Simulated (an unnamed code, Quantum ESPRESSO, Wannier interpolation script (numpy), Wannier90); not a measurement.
# Berry curvature and Hall response of FePt, part 2 of 3

Aim: the intrinsic anomalous Hall and Nernst conductivities of FePt, and how far they are converged.

Quantum ESPRESSO and Wannier90; PBEsol, plane waves, spinors with spin–orbit coupling; Wannier interpolation.

So far. Step 2 (The state with spin–orbit coupling): The run ends ferromagnetic, in the typed pattern.

### 7. Check of the interpolation

Level of this step: PBEsol plane-wave DFT on spinors with spin-orbit coupling, PseudoDojo norm-conserving fully relativistic potentials; Wannier interpolation (Wannier90).

Before any sum the model is held against the path.

The input, w.win:

```
(the same file with)
geninterp = true
```

The run is started by

```
> OMP_NUM_THREADS=1 postw90.x w > geninterp.out
```

The program printed:

```text
[excerpt: banners, tables of k-points and intermediate centres left out]
                                    SYSTEM
                                    ------
                              Lattice Vectors (Ang)
                    a_1     2.723500   0.000000   0.000000
                    a_2     0.000000   2.723500   0.000000
                    a_3     0.000000   0.000000   3.720000
                   Unit Cell Volume:      27.59292  (Ang^3)
                        Reciprocal-Space Vectors (Ang^-1)
                    b_1     2.307026   0.000000   0.000000
                    b_2     0.000000   2.307026   0.000000
                    b_3     0.000000   0.000000   1.689028
 *----------------------------------------------------------------------------*
 |   Site       Fractional Coordinate          Cartesian Coordinate (Ang)     |
 +----------------------------------------------------------------------------+
 | fe   1   0.00000   0.00000   0.00000   |    0.00000   0.00000   0.00000    |
 | pt   1   0.50000   0.50000   0.50000   |    1.36175   1.36175   1.86000    |
 *----------------------------------------------------------------------------*
 *-------------------------------- POSTW90 -----------------------------------*
 |  Number of Wannier Functions               :                36             |
 |  Number of electrons per state             :                 1             |
 |  Scissor shift applied to conduction bands :             0.000             |
 |  Number of valence bands                   :       not defined             |
 |  Fermi energy (eV)                         :             0.000             |
 |  Output verbosity (1=low, 5=high)          :                 1             |
 |  Timing Level (1=low, 5=high)              :                 1             |
[... cut ...]
 *----------------------------------------------------------------------------*
 *----------------------------------------------------------------------------*
 *------------------------Generic Band Interpolation--------------------------*
 |  Compute Properties at given k-points      :                 T             |
 |  Calculate band gradients                  :                 F             |
 |  Write data into a single file             :                 T             |
 *----------------------------------------------------------------------------*
 *---------------------------------- K-MESH ----------------------------------*
 +----------------------------------------------------------------------------+
 |                    Distance to Nearest-Neighbour Shells                    |
 |                    ------------------------------------                    |
 |          Shell             Distance (Ang^-1)          Multiplicity         |
 |          -----             -----------------          ------------         |
 +----------------------------------------------------------------------------+
 | The b-vectors are chosen automatically                                     |
 | The following shells are used:                       1,  2                 |
 +----------------------------------------------------------------------------+
 |                        Shell   # Nearest-Neighbours                        |
 |                        -----   --------------------                        |
 |                          1               2                                 |
 |                          2               4                                 |
 +----------------------------------------------------------------------------+
 | Completeness relation is fully satisfied [Eq. (B1), PRB 56, 12847 (1997)]  |
 +----------------------------------------------------------------------------+
 |                  b_k Vectors (Ang^-1) and Weights (Ang^2)                  |
 |                  ----------------------------------------                  |
 |            No.         b_k(x)      b_k(y)      b_k(z)        w_b           |
 |            ---        --------------------------------     --------        |
 +----------------------------------------------------------------------------+
 |                           b_k Directions (Ang^-1)                          |
 |                           -----------------------                          |
 |            No.           x           y           z                         |
 |            ---        --------------------------------                     |
 +----------------------------------------------------------------------------+
 Reading restart information from file w.chk :
 written on   at 19:35:09 ... done
 *---------------------------------------------------------------------------*
 |                      Generic Band Interpolation routines                  |
 *---------------------------------------------------------------------------*
 |                                All done.                                  |
 *---------------------------------------------------------------------------*
 *===========================================================================*
 *===========================================================================*
 All done: postw90 exiting
```

Wannier model against the run's bands. The electronic bands at the labelled points (eV, zero at the Fermi level; # counts the bands kept):

| point | #15 | #16 | #17 | #18 | #19 | #20 | #21 | #22 |
| --- | --- | --- | --- | --- | --- | --- | --- | --- |
| Γ | -0.64 | -0.53 | -0.42 | -0.03 | 0.73 | 1.72 | 1.79 | 1.96 |
| halfway | -1.65 | -1.34 | -0.74 | -0.47 | -0.40 | 0.85 | 1.09 | 1.43 |
| X | -1.45 | -1.23 | -1.13 | -0.82 | -0.02 | 0.58 | 0.85 | 2.19 |
| halfway | -0.99 | -0.79 | 0.80 | 0.84 | 0.98 | 1.17 | 1.33 | 2.38 |
| M | 1.00 | 1.10 | 1.24 | 1.35 | 1.83 | 1.88 | 1.94 | 2.04 |
| halfway | -1.93 | -1.48 | -0.48 | 0.20 | 0.21 | 0.62 | 1.12 | 1.86 |
| Γ | -0.64 | -0.53 | -0.42 | -0.03 | 0.73 | 1.72 | 1.79 | 1.96 |
| halfway | -1.15 | -0.90 | -0.52 | -0.52 | -0.35 | -0.30 | 0.68 | 1.15 |
| Z | -1.85 | -1.79 | -1.74 | -1.30 | -0.59 | -0.38 | 0.25 | 0.53 |
| halfway | -1.94 | -1.06 | -0.93 | -0.75 | -0.65 | -0.49 | 1.07 | 1.30 |
| R | -0.95 | -0.45 | -0.42 | -0.20 | -0.20 | -0.19 | 0.97 | 1.68 |

The same for DFT:

| point | #15 | #16 | #17 | #18 | #19 | #20 | #21 | #22 |
| --- | --- | --- | --- | --- | --- | --- | --- | --- |
| Γ | -0.64 | -0.53 | -0.42 | -0.03 | 0.73 | 1.72 | 1.79 | 1.96 |
| X | -1.46 | -1.23 | -1.12 | -0.82 | 0.09 | 0.59 | 0.85 | 2.09 |
| M | 0.97 | 0.98 | 1.12 | 1.37 | 1.83 | 1.86 | 1.86 | 1.92 |
| Γ | -0.64 | -0.53 | -0.42 | -0.03 | 0.73 | 1.72 | 1.79 | 1.96 |
| Z | -1.85 | -1.79 | -1.74 | -1.30 | -0.59 | -0.38 | 0.25 | 0.53 |
| R | -0.96 | -0.45 | -0.43 | -0.22 | -0.21 | -0.20 | 0.97 | 1.68 |

This step gave:

| Property | Result |
| --- | --- |
| miss along the path near the Fermi energy, r.m.s. | 0.0166 eV |
| miss along the path near the Fermi energy, largest | 0.1245 eV |

### 8. Hall conductivity by postw90

postw90 sums the same curvature point by point at zero temperature, here on a coarse mesh as a check of size and sign.

The input, w.win:

```
(the same file with)
berry = true
berry_task = ahc
berry_kmesh = 25 25 20
berry_curv_adpt_kmesh = 3
berry_curv_adpt_kmesh_thresh = 100
fermi_energy_min = 19.5022
fermi_energy_max = 21.5022
fermi_energy_step = 0.1
```

The run is started by

```
> OMP_NUM_THREADS=1 mpirun -n 4 postw90.x w > ahc.out
```

The program printed:

```text
[excerpt: banners, tables of k-points and intermediate centres left out]
                                    SYSTEM
                                    ------
                              Lattice Vectors (Ang)
                    a_1     2.723500   0.000000   0.000000
                    a_2     0.000000   2.723500   0.000000
                    a_3     0.000000   0.000000   3.720000
                   Unit Cell Volume:      27.59292  (Ang^3)
                        Reciprocal-Space Vectors (Ang^-1)
                    b_1     2.307026   0.000000   0.000000
                    b_2     0.000000   2.307026   0.000000
                    b_3     0.000000   0.000000   1.689028
 *----------------------------------------------------------------------------*
 |   Site       Fractional Coordinate          Cartesian Coordinate (Ang)     |
 +----------------------------------------------------------------------------+
 | fe   1   0.00000   0.00000   0.00000   |    0.00000   0.00000   0.00000    |
 | pt   1   0.50000   0.50000   0.50000   |    1.36175   1.36175   1.86000    |
 *----------------------------------------------------------------------------*
 *-------------------------------- POSTW90 -----------------------------------*
 |  Number of Wannier Functions               :                36             |
 |  Number of electrons per state             :                 1             |
 |  Scissor shift applied to conduction bands :             0.000             |
 |  Number of valence bands                   :       not defined             |
 |  Fermi energy     :      21 steps from   19.502 to   21.502 eV             |
 |  Output verbosity (1=low, 5=high)          :                 1             |
 |  Timing Level (1=low, 5=high)              :                 1             |
[... cut ...]
 ==========    -8.0187     3.4618  -938.7395
 Fermi energy (ev):   20.5022
  Points triggering refinement:   48( 0.38%)
 AHC (S/cm)       x          y          z
 ==========    -7.0464    -2.6159  -809.4649
 Fermi energy (ev):   20.6022
  Points triggering refinement:   24( 0.19%)
 AHC (S/cm)       x          y          z
 ==========     5.0449   -11.2572  -723.7150
 Fermi energy (ev):   20.7022
  Points triggering refinement:   24( 0.19%)
 AHC (S/cm)       x          y          z
 ==========   -19.5051    20.7431  -563.5430
 Fermi energy (ev):   20.8022
  Points triggering refinement:   30( 0.24%)
 AHC (S/cm)       x          y          z
 ==========     0.4458    -5.4419  -535.7224
 Fermi energy (ev):   20.9022
  Points triggering refinement:   28( 0.22%)
 AHC (S/cm)       x          y          z
 ==========   -12.8523    12.6571  -332.5771
 Fermi energy (ev):   21.0022
  Points triggering refinement:   27( 0.22%)
 AHC (S/cm)       x          y          z
 ==========   -12.9576    20.2187  -155.1185
 Fermi energy (ev):   21.1022
  Points triggering refinement:   91( 0.73%)
 AHC (S/cm)       x          y          z
 ==========   -39.5295    59.2745   125.4910
 Fermi energy (ev):   21.2022
  Points triggering refinement:   47( 0.38%)
 AHC (S/cm)       x          y          z
 ==========   -73.0055    68.5080   -69.1415
 Fermi energy (ev):   21.3022
  Points triggering refinement:   44( 0.35%)
 AHC (S/cm)       x          y          z
 ==========   -41.9947    43.8394    12.3633
 Fermi energy (ev):   21.4022
  Points triggering refinement:   60( 0.48%)
 AHC (S/cm)       x          y          z
 ==========   -31.6606   239.8744   -68.4610
 Fermi energy (ev):   21.5022
  Points triggering refinement:   51( 0.41%)
 AHC (S/cm)       x          y          z
 ==========    -9.6324    13.7375   265.7993
 *===========================================================================*
 *===========================================================================*
 All done: postw90 exiting
```

T = 0 K, mesh [25, 25, 20]. The anomalous Hall conductivity by shift of the Fermi energy, zero at the Fermi energy typed for the model:

| shift of the Fermi energy (eV) | yz (S/cm) | zx (S/cm) | xy (S/cm) |
| --- | --- | --- | --- |
| -1.000 | 0.8 | -14 | -1249 |
| -0.900 | -20.1 | -17.4 | -1752 |
| -0.800 | 14.1 | 10 | -1548 |
| -0.700 | -4.8 | -3.2 | -1820 |
| -0.600 | -1.1 | 22.9 | -1865 |
| -0.500 | 8.5 | 75.2 | -2305 |
| -0.400 | 0.1 | 5.7 | -1700 |
| -0.300 | -1.6 | 3.4 | -1290 |
| -0.200 | -8.9 | -7.4 | -1148 |
| -0.100 | -8 | 3.5 | -939 |
| 0.000 | -7 | -2.6 | -810 |
| 0.100 | 5 | -11.3 | -724 |
| 0.200 | -19.5 | 20.7 | -564 |
| 0.300 | 0.4 | -5.4 | -536 |
| 0.400 | -12.9 | 12.7 | -333 |
| 0.500 | -13 | 20.2 | -155 |
| 0.600 | -39.5 | 59.3 | 126 |
| 0.700 | -73 | 68.5 | -69.1 |
| 0.800 | -42 | 43.8 | 12.4 |
| 0.900 | -31.7 | 240 | -68.5 |
| 1.000 | -9.6 | 13.7 | 266 |

The scan is centred on the Fermi energy typed for the model. At zero temperature and on this coarse mesh it is a rough check: at zero shift it gives (-7, -3, -810) S/cm, and the dense sum at 300 K, made further on, gives (0, 0, -863) at a Fermi energy moved by +53 meV.

(Part 2 of 3 ends here.)

[Logs and program files are shortened in this print: banners, set-up blocks, solver, clock and traceback lines can be left out without a mark of their own.]

[Logs are printed without paths, hosts, clocks, repeated set-up lines and the standing remarks that a program may print on its own settings, such as how far it seeks lower states.]

[Hosts, paths, dates, database ids (printed as entryN), source tags and the programs' standing remarks are cut or masked in the printed files.]

[Where a cell is said to come from a database of computed structures, the database is the Materials Project.]

[Lattice constants of own cells that a recipe calls measured were typed without a cited source.]

[This study's Quantum ESPRESSO runs used version 7.5.]
